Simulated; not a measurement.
# TaC (Fm-3m): thermal expansion from first principles, part 2 of 2

Wanted: α(T), C_P(T) and B(T) of TaC in the quasi-harmonic approximation.

DFT LDA, scalar-relativistic, plane waves, PAW; PAW set soft_1.

So far. Step 2 (Probe on a coarse mesh): The start is under -7.4 GPa at this level and looks like a metal on this mesh. Step 4 (Relaxing to small residual forces and stress): The residual pressure is 1.1e-4 GPa, small enough for phonons. The relaxed cell has a = 4.414 Å (conventional setting).

The database entry behind the starting cell differs from later determinations by our own check (0.1 to 0.3 % short, probably kX units), so it need not match the best structure at ambient conditions.

**5. Phonons on strained cells**

Thermal expansion follows from how the free energy of the vibrations (and of the electrons in a metal) changes with strain, so the program makes strained cells, their phonons and a fit in one run.

Contents of input.yaml:

```yaml
crystal:
  lattice:
    - [0.0, 2.2068843923, 2.2068843923]
    - [2.2068843923, 0.0, 2.2068843923]
    - [2.2068843923, 2.2068843923, 0.0]
  atoms:
    - { symbol: Ta, position: [0.0, 0.0, 0.0] }
    - { symbol: C, position: [0.5, 0.5, 0.5] }
kpoints:
  mp_grid: { grid: [16, 16, 16] }
hamiltonian:
  xc: lda
  pseudopotentials: { kind: paw, paw: { folder: soft_1 }, xc_functional: pbe }
scf:
  occupations: { method: methfessel_paxton, width: 0.2 }
  lower_state_search: "off"
output:
  eigenvalues: true
phonons:
  method: dfpt
  qmesh: [4, 4, 4]
  temperatures: { t_max: 1200.0, t_step: 50 }
  thermal_expansion: {}
```

On the command line:

```
$ dft run input.yaml --threads 8 --pin off --max-ram 16384MiB --backend cpu --events-out ev --progress --plain --runs-dir out
```

Numbers of over 12 decimals in the logs are rounded to 6 here.

Output:

```text
[...]
Crystal: 2 atoms, lattice volume = 21.497 Å³
Basis set: ecut = 487.2 eV, 531 PW (Γ), exchange–correlation on 48×48×48 points (8 copies of the dense FFT grid, shifted against one another)
Bands: 13, of which v1, the nominal top of the filled ones, is band 9 counted from 1 (8 counted from 0)
Symmetry: 48 space group operations
[...]
k-points: 145 of 4096
[...]
SCF iter   1: F=—  HF=-9928.649780 eV  |F-HF|=—  |Δ(HF+E_count)|=         —  Δρ=1.09e-1  dr2=3.54e0  ethr=3.10e-3  ⟨swp⟩=5.0  Hψ=9252  notcnv=0
[...]
SCF iter   8: F=-9927.736174 eV  HF=-9927.736174 eV  |F-HF|=3.64e-12  |Δ(HF+E_count)|=  1.27e-11  S|Δr|=    0.00e0  Δρ=6.53e-8  dr2=4.54e-13  ethr=1.00e-12  ⟨swp⟩=7.0  Hψ=8237  notcnv=0
SCF 1 converged in 8 iterations: F = -9927.736174 eV  dr2 = 4.54e-13
[...]
relax step   1: F+E_penalty+E_count = -9927.73617440 eV  Δ(F+E_penalty+E_count) = +0.000e0 eV  max|allowed force component| = 4.470e-30 eV/Å  Δτ_max = 0.0000 Å  (8 SCF iters, accepted)
SCF converged after 8 iterations
[...]
Free energy (F): -9927.736174 eV
[...]
Internal energy: -9927.738935 eV  (E = F + TS)
E sigma→0 (E₀):  -9927.736865 eV
Entropy (-TS):   0.002761 eV (1.380 meV/atom)
Fermi energy:    20.123609 eV
[...]
--- Stress (GPa, compression-positive) ---
       -0.022944       0.000000      -0.000000
        0.000000      -0.022944       0.000000
        0.000000      -0.000000      -0.022944
  P = ⅓ Tr σ = -0.0229 GPa (-0.229 kbar)
--- Band table (eV; the first three rows and the last of 145) ---
  k-point 0: bands = [... 5 lower, 18.7530, 18.7530, 18.7530, 19.6844, 19.6844, 19.6844, 20.8355, 20.8355]
  k-point 1: bands = [... 5 lower, 18.1632, 18.5142, 18.5142, 19.2850, 19.2850, 20.0469, 21.6997, 21.6997]
  k-point 2: bands = [... 5 lower, 17.1363, 17.6390, 17.6390, 19.4450, 19.4450, 20.4793, 23.0823, 23.0823]
  k-point 144: bands = [... 5 lower, 14.7726, 15.1528, 15.1528, 21.8171, 21.8171, 24.4135, 25.3303, 26.9111]
── thermal expansion: 3 new cells, 3 in all ──
thermal expansion: relaxation of cell 2
thermal expansion: relaxation of cell 3
── thermal expansion: 2 new cells, 5 in all ──
thermal expansion: relaxation of cell 4
thermal expansion: electrons of cell 4
thermal expansion: phonons of cell 4
thermal expansion, phonons of cell 4: automatic band count: the SCF goes on with 17 bands, as 13 were too few: they end inside the smearing window of the response
thermal expansion: relaxation of cell 5
thermal expansion: electrons of cell 1
thermal expansion: electrons of cell 2
thermal expansion: electrons of cell 3
thermal expansion: electrons of cell 5
thermal expansion: phonons of cell 5
[...]
── thermal expansion: 5 new cells, 10 in all ──
thermal expansion: relaxation of cell 6
thermal expansion: relaxation of cell 7
thermal expansion: relaxation of cell 8
thermal expansion: relaxation of cell 9
thermal expansion: relaxation of cell 10
thermal expansion: electrons of cell 6
thermal expansion: electrons of cell 7
thermal expansion: electrons of cell 8
thermal expansion: electrons of cell 9
thermal expansion: electrons of cell 10
thermal expansion: phonons of cell 6
[...]
thermal expansion: phonons of cell 7
[...]
--- Relaxed structure (1 steps of the walk, 1 accepted, 0 SCFs on fresh bases) ---
  F+E_penalty+E_count = -9927.73617440 eV   max|allowed force component| = 4.470e-30 eV/Å
  atoms:
    - { symbol: Ta, position: [0.0, 0.0, 0.0] }
    - { symbol: C, position: [0.5, 0.5, 0.5] }
--- Thermal expansion: 10 cells in 3 rounds, 0 GPa ---
  no lower state was looked for at cell 4: scf.lower_state_search: off
  without vibrations: a 3.12094, b 3.12094, c 3.12094 Å, V 21.4952 Å³, B 359.85 GPa
  at 0 K: a 3.12610, b 3.12610, c 3.12610 Å, V 21.6020 Å³, B 354.13 GPa
  zero-point expansion: a +0.165, b +0.165, c +0.165, V +0.497 %
      T/K        a/Å        b/Å        c/Å       V/Å³ | expansion of a, b, c, V (1e-6/K)   | that of V in the mean from 25 °C | C_P, C_V (J/mol K of the cell) | B_T, B_S (GPa)
     0.00    3.12610    3.12610    3.12610    21.6020 |    0.00    0.00    0.00    0.00 |    9.35 |     0.000     0.000 |   354.13   354.13
   150.00    3.12697    3.12697    3.12697    21.6200 |    3.52    3.52    3.52   10.55 |   13.22 |    23.859    23.782 |   351.69   352.82
   298.15    3.12901    3.12901    3.12901    21.6624 |    5.16    5.16    5.16   15.48 |       - |    36.974    36.650 |   346.89   349.96
   400.00    3.13077    3.13077    3.13077    21.6990 |    5.83    5.83    5.83   17.48 |   16.57 |    42.162    41.614 |   343.06   347.58
   550.00    3.13366    3.13366    3.13366    21.7592 |    6.43    6.43    6.43   19.29 |   17.73 |    46.450    45.546 |   337.04   343.73
   700.00    3.13679    3.13679    3.13679    21.8243 |    6.83    6.83    6.83   20.50 |   18.59 |    48.898    47.619 |   330.72   339.60
   850.00    3.14008    3.14008    3.14008    21.8931 |    7.16    7.16    7.16   21.47 |   19.30 |    50.547    48.873 |   324.15   335.25
  1000.00    3.14352    3.14352    3.14352    21.9652 |    7.45    7.45    7.45   22.35 |   19.91 |    51.821    49.725 |   317.34   330.71
  1150.00    3.14711    3.14711    3.14711    22.0404 |    7.73    7.73    7.73   23.20 |   20.48 |    52.911    50.361 |   310.29   326.00
  1200.00    3.14833    3.14833    3.14833    22.0661 |    7.83    7.83    7.83   23.49 |   20.66 |    53.251    50.542 |   307.88   324.39
  the static fit leaves 0.000 meV an atom of the energies and, of the stresses, 0.000 GPa of each cell's largest along a strain (root mean squares over the cells), whose Pulay part it has at -0.012 GPa
  vibrations' free energy: its fit passes through its cells
  the electrons' free energy at temperature is in it; its fit leaves 0.0001 meV an atom at the most
  free energies summed between the sampled wave vectors
  estimated error of the fitted expansion in any direction: up to 0.017e-6/K, at 1200 K, with few degrees of freedom (an estimate, not a bound: it was exceeded on models of known expansion)
  by sums over the sampled wave vectors an expansion of the volume parts by up to 0.21e-6/K
  by a static energy of one degree less an expansion of the volume parts by up to 0.01e-6/K
```

The job ended after 9.7 min (8 threads of Arm Neoverse V2, shared host; peak memory 3.6 GiB).

This step gave:

| Property | Result |
| --- | --- |
| pressure | -0.02294 GPa |
| volume expansion coefficient at 298 K | 15.48 1e-6/K |
| C_P at 298 K | 18.49 J/mol-atom/K |
| entropy at 298 K | 20.47 J/mol-atom/K |
| isothermal bulk modulus at 298 K | 346.9 GPa |
| Grüneisen parameter at 298 K | 1.912 |
| volume at 298 K | 10.83 Å³/atom |
| principal linear expansion coefficients at 298 K | 5.161, 5.161, 5.161 1e-6/K |

Strained cells of the study; zero-point energy where phonons were solved; the pressures are stresses at a fixed cutoff and can carry an offset from the finite basis. Expansion cells, by row:

```tsv
cell	|a| (Å)	|b| (Å)	|c| (Å)	V (Å³/atom)	E - E_lowest (meV/atom)	pressure, compression positive (GPa)	gap (eV)	zero-point energy (meV/atom)
1	3.121	3.121	3.121	10.75	0	-0.035	-	-
2	3.146	3.146	3.146	11.01	6.814	-8.214	-	-
3	3.096	3.096	3.096	10.49	6.98	9.005	-	-
4	3.121	3.121	3.121	10.75	0	-0.087	-	72.37
5	3.137	3.137	3.137	10.91	2.747	-5.3	-	70.58
6	3.145	3.145	3.145	11	6.488	-8.024	-	69.61
7	3.158	3.158	3.158	11.13	14.39	-11.71	-	68.22
8	3.09	3.09	3.09	10.43	10.89	11.37	-	-
9	3.106	3.106	3.106	10.59	2.655	5.464	-	-
10	3.176	3.176	3.176	11.33	31.84	-16.89	-	-
```

Quasi-harmonic; a, b, c are the run's own cell vectors. Expansion, by row:

```tsv
T (K)	a (Å)	b (Å)	c (Å)	alpha (deg)	beta (deg)	gamma (deg)	cell volume (Å³/cell)	alpha_a (1e-6/K)	alpha_b (1e-6/K)	alpha_c (1e-6/K)	alpha_V (1e-6/K)	C_P (J/mol-atom/K)	C_V (J/mol-atom/K)	S (J/mol-atom/K)	B_T (GPa)	B_S (GPa)	Grueneisen	extrapolation	fit error (1e-6/K)
0	3.126	3.126	3.126	60	60	60	21.6	0	0	0	0	0	0	0	354.1	354.1	-	0	0
50	3.126	3.126	3.126	60	60	60	21.6	1.19	1.19	1.19	3.56	3.817	3.815	1.336	353.9	354	2.146	0	0
100	3.126	3.126	3.126	60	60	60	21.61	2.74	2.74	2.74	8.22	9.081	9.066	5.86	352.9	353.5	2.083	0	0
150	3.127	3.127	3.127	60	60	60	21.62	3.52	3.52	3.52	10.55	11.93	11.89	10.1	351.7	352.8	2.032	0	0
200	3.128	3.128	3.128	60	60	60	21.63	4.17	4.17	4.17	12.5	14.48	14.41	13.89	350.2	351.9	1.978	0	0
250	3.128	3.128	3.128	60	60	60	21.65	4.72	4.72	4.72	14.17	16.73	16.61	17.37	348.6	351	1.938	0	0
298.1	3.129	3.129	3.129	60	60	60	21.66	5.16	5.16	5.16	15.48	18.49	18.32	20.47	346.9	350	1.912	0	0
300	3.129	3.129	3.129	60	60	60	21.66	5.18	5.18	5.18	15.53	18.55	18.38	20.59	346.8	349.9	1.911	0	0
350	3.13	3.13	3.13	60	60	60	21.68	5.54	5.54	5.54	16.61	19.97	19.75	23.56	345	348.8	1.894	0	0
400	3.131	3.131	3.131	60	60	60	21.7	5.83	5.83	5.83	17.48	21.08	20.81	26.3	343.1	347.6	1.883	0	0.01
450	3.132	3.132	3.132	60	60	60	21.72	6.06	6.06	6.06	18.19	21.95	21.62	28.84	341.1	346.3	1.877	0	0.01
500	3.133	3.133	3.133	60	60	60	21.74	6.26	6.26	6.26	18.78	22.65	22.26	31.18	339.1	345.1	1.873	0	0.01
550	3.134	3.134	3.134	60	60	60	21.76	6.43	6.43	6.43	19.29	23.23	22.77	33.37	337	343.7	1.871	0	0.01
600	3.135	3.135	3.135	60	60	60	21.78	6.58	6.58	6.58	19.73	23.7	23.19	35.41	335	342.4	1.87	0	0.01
650	3.136	3.136	3.136	60	60	60	21.8	6.71	6.71	6.71	20.13	24.1	23.53	37.33	332.9	341	1.87	0	0.01
700	3.137	3.137	3.137	60	60	60	21.82	6.83	6.83	6.83	20.5	24.45	23.81	39.13	330.7	339.6	1.871	0	0.01
750	3.138	3.138	3.138	60	60	60	21.85	6.95	6.95	6.95	20.84	24.75	24.05	40.82	328.6	338.2	1.873	0	0.01
800	3.139	3.139	3.139	60	60	60	21.87	7.05	7.05	7.05	21.16	25.03	24.26	42.43	326.4	336.7	1.875	0	0.01
850	3.14	3.14	3.14	60	60	60	21.89	7.16	7.16	7.16	21.47	25.27	24.44	43.95	324.1	335.2	1.877	0	0
900	3.141	3.141	3.141	60	60	60	21.92	7.26	7.26	7.26	21.77	25.5	24.59	45.41	321.9	333.8	1.88	0	0
950	3.142	3.142	3.142	60	60	60	21.94	7.35	7.35	7.35	22.06	25.71	24.74	46.79	319.6	332.2	1.883	0	0.01
1000	3.144	3.144	3.144	60	60	60	21.97	7.45	7.45	7.45	22.35	25.91	24.86	48.12	317.3	330.7	1.886	0	0.01
1050	3.145	3.145	3.145	60	60	60	21.99	7.54	7.54	7.54	22.63	26.1	24.98	49.38	315	329.2	1.89	0	0.01
1100	3.146	3.146	3.146	60	60	60	22.02	7.64	7.64	7.64	22.92	26.28	25.08	50.6	312.7	327.6	1.894	0	0.01
1150	3.147	3.147	3.147	60	60	60	22.04	7.73	7.73	7.73	23.2	26.45	25.18	51.77	310.3	326	1.898	0	0.01
1200	3.148	3.148	3.148	60	60	60	22.07	7.83	7.83	7.83	23.49	26.63	25.27	52.9	307.9	324.4	1.902	0	0.02
```

Table of expansion coefficient by temperature; values in 1e-6/K:

```tsv
temperature (K)	volume	principal 1
0	0	0
50	3.56	1.19
100	8.22	2.74
150	10.6	3.52
200	12.5	4.17
250	14.2	4.72
298	15.5	5.16
300	15.5	5.18
350	16.6	5.54
400	17.5	5.83
450	18.2	6.06
500	18.8	6.26
550	19.3	6.43
600	19.7	6.58
650	20.1	6.71
700	20.5	6.83
750	20.8	6.95
800	21.2	7.05
850	21.5	7.16
900	21.8	7.26
950	22.1	7.35
1000	22.4	7.45
1050	22.6	7.54
1100	22.9	7.64
1150	23.2	7.73
1200	23.5	7.83
```

At 298 K the volume expansion is 15.5 × 10⁻⁶/K and B_T is 347 GPa. The program raised the cutoff to 487.2 eV by itself: with no cutoff typed, the study takes about 1.16 times the default for its relaxations and scales it with the volume for the phonons.

**6. What came out**

```yaml
settings_of_these_figures: LDA, 487.2 eV, k 16×16×16, q 4×4×4
volume_expansion_coefficient_at_298_k: 15.48 1e-6/K
c_p_at_298_k: 18.49 J/mol-atom/K
entropy_at_298_k: 20.47 J/mol-atom/K
isothermal_bulk_modulus_at_298_k: 346.9 GPa
grueneisen_parameter_at_298_k: 1.912
volume_at_298_k: 10.83 Å³/atom
principal_linear_expansion_coefficients_at_298_k: 5.161, 5.161, 5.161 1e-6/K
```

In words: Near room temperature TaC expands by 15.5 × 10⁻⁶/K in volume by LDA, with C_P = 18.5 J/(mol K) per mole of atoms and B_T = 347 GPa. C_P at room temperature is 74 % of the classical 3R an atom, so the stiffest modes are still partly frozen out. In this metal the study includes the electrons' free energy, which adds a term that grows with temperature, so the heat capacities need not level off at 3R. The PAW files were made for PBE and are used here under another functional, for which the program regenerates the frozen cores.

[Logs are printed without paths, hosts, clocks, repeated set-up lines and the standing remarks that a program may print on its own settings, such as how far it seeks lower states.]

[Hosts, paths, dates, database ids (printed as entryN), source tags and the programs' standing remarks are cut or masked in the printed files.]

[A step with changed settings may run another functional than the one named; its input shows which.]
